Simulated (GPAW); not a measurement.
## WSeS (2H monolayer (Janus)): G0W0 with GPAW, start to end

Wanted: ground state, empty states, screening and self-energy for WSeS (2H monolayer (Janus)).

Main program and level: GPAW 26.7.0; PBE and many-body steps on it, plane waves.

**What was measured.**

- Gap 1.84 eV: optical gap, neutral exciton emission from PL; photoluminescence; 300 K; monolayer (non-encapsulated monolayer on SiO2/Si) (“The Defects Genome of 2D Janus Transition Metal Dichalcogenides”, 2024, arxiv:2403.06165).

Report form: the programs' logs are mostly left out.

## (1) Set-up

The cell holds 3 atoms: 1 W, 1 S and 1 Se. Cell: a = 3.705 Å, b = 3.705 Å, c = 14.600 Å, α = 90.0°, β = 90.0°, γ = 120.0°. Vacuum lies along c.

Coordinates:

```
W S Se
1.0
     3.70511    0.00000    0.00000
    -1.85255    3.20872    0.00000
     0.00000    0.00000   14.60000
W S Se
1 1 1
Direct
  0.33333 0.66667 0.50000
  0.66667 0.33333 0.62389
  0.66667 0.33333 0.37611
```

The start is a generated structure, not a measured one. Spin-orbit coupling is left out unless a step names it.

## (2) Relaxation

This step: GPAW 26.7.0; DFT, PBE, plane waves, PAW.

Gaps follow bond lengths, so the structure is brought to rest first.

Contents of run.py:

```python
import json
import numpy as np
from gpaw.mpi import world
from ase import Atoms
from ase.constraints import FixSymmetry
from ase.filters import FrechetCellFilter
from ase.optimize import BFGS
from gpaw import GPAW, PW, FermiDirac

atoms = Atoms(['W', 'S', 'Se'],
    cell=[[3.7051087950, 0.0000000000, 0.0000000000],
      [-1.8525543975, 3.2087183403, 0.0000000000],
      [0.0000000000, 0.0000000000, 14.6000000000]],
    scaled_positions=[[0.3333333333, 0.6666666667, 0.5000000000],
      [0.6666666667, 0.3333333333, 0.6238899500],
      [0.6666666667, 0.3333333333, 0.3761100500]],
    pbc=(True, True, False))
atoms.set_constraint(FixSymmetry(atoms))
atoms.calc = GPAW(mode=PW(550),
    xc='PBE',
    kpts={'size': (9, 9, 1), 'gamma': True},
    occupations=FermiDirac(0.02),
    convergence={'density': 1e-5},
    txt='relax.txt')
steps = []
opt = BFGS(FrechetCellFilter(atoms, mask=[1, 1, 0, 0, 0, 1]), logfile='bfgs.log')
opt.attach(lambda: steps.append([atoms.get_potential_energy(), atoms.cell[:], atoms.positions.copy(), atoms.get_forces()]))
converged = opt.run(fmax=0.03, steps=50)
res = {'converged': bool(converged), 'steps': steps, 'cell': atoms.cell[:], 'frac': atoms.get_scaled_positions()}

if world.rank == 0:
    with open('result.json', 'w') as f:
        json.dump(res, f, default=lambda x: x.tolist())
```

Command:

```console
$ mpirun -n 4 gpaw python run.py
```

Run time: 73 s. Hardware: 4 MPI ranks of Arm Neoverse V1, shared host; peak memory 0.98 GiB; 4.8 min of CPU time.

Relaxation path:

| step | energy less that of the first step (eV) | largest force (eV/Å) |
| --- | --- | --- |
| 1 | 0.0000 | 3.8009 |
| 2 | -0.7309 | 3.4103 |
| 3 | -2.4360 | 0.4120 |
| 4 | -2.5046 | 1.6576 |
| 5 | -2.5537 | 0.6786 |
| 6 | -2.5775 | 0.4167 |
| 7 | -2.6136 | 0.4503 |
| 8 | -2.6196 | 0.2743 |
| 9 | -2.6210 | 0.0461 |
| 10 | -2.6211 | 0.0040 |

The atoms that moved most (Å):

| atom | dx | dy | dz | length |
| --- | --- | --- | --- | --- |
| S2 | 0.000 | 0.000 | -0.212 | 0.212 |
| Se3 | 0.000 | 0.000 | 0.153 | 0.153 |
| W1 | 0.000 | 0.000 | 0.059 | 0.059 |

The relaxed structure:

```
W S Se
1.0
     3.25098    0.00000    0.00000
    -1.62549    2.81543    0.00000
     0.00000    0.00000   14.60000
W S Se
1 1 1
Cartesian
  0.0000 1.8770 7.3586
  1.6255 0.9385 8.8967
  1.6255 0.9385 5.6447
```

## (3) Ground state

The ground-state density comes first.

Contents of run.py:

```python
import json
import numpy as np
from gpaw.mpi import world
from ase import Atoms
from gpaw import GPAW, PW, FermiDirac

atoms = Atoms(['W', 'S', 'Se'],
    cell=[[3.2509791041, 0.0000000000, 0.0000000000],
      [-1.6254895520, 2.8154304913, 0.0000000000],
      [0.0000000000, 0.0000000000, 14.6000000000]],
    scaled_positions=[[0.3333333333, 0.6666666667, 0.5040113064],
      [0.6666666667, 0.3333333333, 0.6093654461],
      [0.6666666667, 0.3333333333, 0.3866235299]],
    pbc=(True, True, False))
calc = GPAW(mode=PW(450),
    xc='PBE',
    kpts={'size': (12, 12, 1), 'gamma': True},
    occupations=FermiDirac(0.001),
    nbands=-7,
    convergence={'density': 1e-6, 'bands': -3},
    maxiter=100,
    txt='gs.txt')
atoms.calc = calc
res = {'energy': atoms.get_potential_energy()}
kpts = calc.get_ibz_k_points()
res['kpts'] = kpts
res['eigenvalues'] = [calc.get_eigenvalues(kpt=k) for k in range(len(kpts))]
res['n_electrons'] = calc.get_number_of_electrons()
calc.write('gs.gpw')

if world.rank == 0:
    with open('result.json', 'w') as f:
        json.dump(res, f, default=lambda x: x.tolist())
```

Command:

```console
$ mpirun -n 4 gpaw python run.py
```

Run time: 8.5 s. Hardware: 4 MPI ranks; peak memory 0.71 GiB; 34 s of CPU time.

Numbers from this step:

```yaml
total_energy: -21.21 eV
gap: 1.700 eV
k_of_the_valence_top: 0.3333, 0.3333, 0
k_of_the_conduction_bottom: 0.3333, 0.3333, 0
least_direct_gap: 1.700 eV
```

The gap is direct, at (0.333, 0.333, 0.000).

## (4) Empty states on the mesh, 9×9×1 mesh, 151 bands

The sums over transitions need many empty states on a uniform mesh; this step solves for them.

Contents of run.py:

```python
import json
import numpy as np
from gpaw.mpi import world
from gpaw import GPAW

calc = GPAW('gs.gpw').fixed_density(kpts={'size': (9, 9, 1), 'gamma': True},
    nbands=176,
    convergence={'bands': 151},
    txt='nscf.txt')
calc.write('full.gpw', mode='all')
res = {}
kpts = calc.get_ibz_k_points()
res['kpts'] = kpts
res['eigenvalues'] = [calc.get_eigenvalues(kpt=k) for k in range(len(kpts))]
res['n_electrons'] = calc.get_number_of_electrons()

if world.rank == 0:
    with open('result.json', 'w') as f:
        json.dump(res, f, default=lambda x: x.tolist())
```

Command:

```console
$ mpirun -n 4 gpaw python run.py
```

The job ended after 46 s (4 MPI ranks; peak memory 0.92 GiB; 3.1 min of CPU time).

Numbers from this step:

| Property | Result |
| --- | --- |
| gap | 1.700 eV |
| k of the valence top | 0.3333, 0.3333, 0 |
| k of the conduction bottom | 0.3333, 0.3333, 0 |
| least direct gap | 1.700 eV |
| k points computed | 12 |
| lowest point of the top converged band, above the valence top | 55.7500 eV |

On this mesh the gap is 1.700 eV.

## (5) Screening and self-energy, 9×9×1 mesh, 65 bands, screening to 36 eV

Now the one-shot GW correction: screening in the RPA, then the self-energy of the levels asked for.

This step: G0W0 on PBE, plane waves, PAW.

Contents of run.py:

```python
import json
import numpy as np
from gpaw.mpi import world
from gpaw.response.g0w0 import G0W0

gw = G0W0('full.gpw',
    filename='gw',
    kpts=[0, 6],
    bands=(11, 15),
    ecut=36,
    nbands=65,
    truncation='2D',
    integrate_gamma='sphere',
    q0_correction=True,
    frequencies={'type': 'nonlinear', 'domega0': 0.15, 'omega2': 15.0},
    eta=0.1,
    nblocksmax=True)
gw.calculate()
res = {mode: {k: v for k, v in r.items() if k != 'sigma_eskwn'}
       for mode, r in gw.all_results.items()}

if world.rank == 0:
    with open('result.json', 'w') as f:
        json.dump(res, f, default=lambda x: x.tolist())
```

Command:

```console
$ mpirun -n 4 gpaw python run.py
```

The job ended after 49 s (4 MPI ranks; peak memory 1.8 GiB; 3.3 min of CPU time).

This step gave:

```yaml
g0w0_gap_on_the_points_computed: 2.668 eV
least_direct_g0w0_gap_on_the_computed_points: 2.668 eV
z_at_the_valence_top: 0.7538
z_at_the_conduction_bottom: 0.7482
starting_gap_on_the_mesh: 1.700 eV
k_of_the_valence_top: 0.3333, 0.3333, 0
k_of_the_conduction_bottom: 0.3333, 0.3333, 0
```

The gap on the mesh goes from 1.70 eV to 2.67 eV, a correction of +0.97 eV.

Limits: finite bands, cutoff and mesh; no spin-orbit coupling. v1 is the top filled band, c1 the lowest empty one. Levels before and after the correction, in eV, zero at the valence-band top of each column:

|  | conduction bottom | valence top |
| --- | --- | --- |
| Kohn-Sham | 1.70 | 0.00 |
| G0W0 | 2.67 | 0.00 |

|  | level | energy (eV) |
| --- | --- | --- |
| Kohn-Sham | (0.333 0.333 0) v2 | -2.302 |
| Kohn-Sham | (0.333 0.333 0) v1 | 0.000 |
| Kohn-Sham | (0.333 0.333 0) c1 | 1.700 |
| Kohn-Sham | (0.333 0.333 0) c2 | 3.101 |
| G0W0 | (0.333 0.333 0) v2 | -2.674 |
| G0W0 | (0.333 0.333 0) v1 | 0.000 |
| G0W0 | (0.333 0.333 0) c1 | 2.668 |
| G0W0 | (0.333 0.333 0) c2 | 4.003 |

## (6) Where the time went

Times are wall times on 4 MPI ranks of Arm Neoverse V1, shared host, good to a factor of about two.

| step | time | share | memory (GiB) |
| --- | --- | --- | --- |
| relaxation | 73 s | 41 % | 0.98 |
| ground state | 8.5 s | 5 % | 0.71 |
| empty states on the mesh | 46 s | 26 % | 0.92 |
| screening and self-energy | 49 s | 28 % | 1.8 |

## (7) Summary of results

```json
{
  "PBE gap": "1.70 eV, direct",
  "G0W0 gap on the mesh": "2.67 eV",
  "GW settings": "9×9×1 mesh, 65 bands, screening to 36 eV, full frequency, Hilbert transform",
  "known limits": "not at the basis limit; no spin-orbit coupling"
}
```

**Reading.** G0W0 moves the gap on the mesh from 1.70 eV to 2.67 eV (+0.97 eV), with Z of 0.75 and 0.75 at the edges. Only 2 of the mesh's irreducible points were corrected, so a valley elsewhere could overtake. Against experiment, by G0W0@PBE: the direct gap of 2.67 eV lies +0.83 eV from the measured 1.84 eV (exciton, 300 K, 2024). An exciton line or allowed optical edge lies below the quasiparticle gap by the binding energy; a forbidden edge can push the onset above it. The computed sheet is free-standing; a substrate or cover screens it further and lowers both gap and binding, while the exciton line moves little. The calculation has static nuclei and no excitons; a measured gap holds zero-point and thermal motion, which mostly lowers it. A miss this large is more than these effects usually give: the weak screening of a free sheet binds excitons tightly, and optical edges lie far under the quasiparticle gap. With atoms this heavy the missing spin-orbit coupling can matter too. Bands and cutoff are finite, so the gap is not at the basis limit. The miss can reach some tenths of an eV and take either sign; the mesh is an error of its own. These stock PAW sets were not made for GW; the filled d or f shell of Se and W lies in the frozen core, which bears on start and correction. In the G0W0 run levels were corrected at 2 k points alone, so a gap called «on the mesh» is the least over those, and an edge elsewhere would be missed. Mesh or cutoff lie under what a gap needs, so these runs test behaviour and cost; their gaps are not to be quoted.

[Paths, hosts, dates, memory and timing lines, banners, echoed tables and standing remarks are left out of the program output.]

[Logs are printed without paths, hosts, clocks, repeated set-up lines and the standing remarks that a program may print on its own settings, such as how far it seeks lower states.]

[Runs of the session that timed out or met a known fault of the program may be left out.]

[Hosts, paths, dates, database ids (printed as entryN), source tags and the programs' standing remarks are cut or masked in the printed files.]
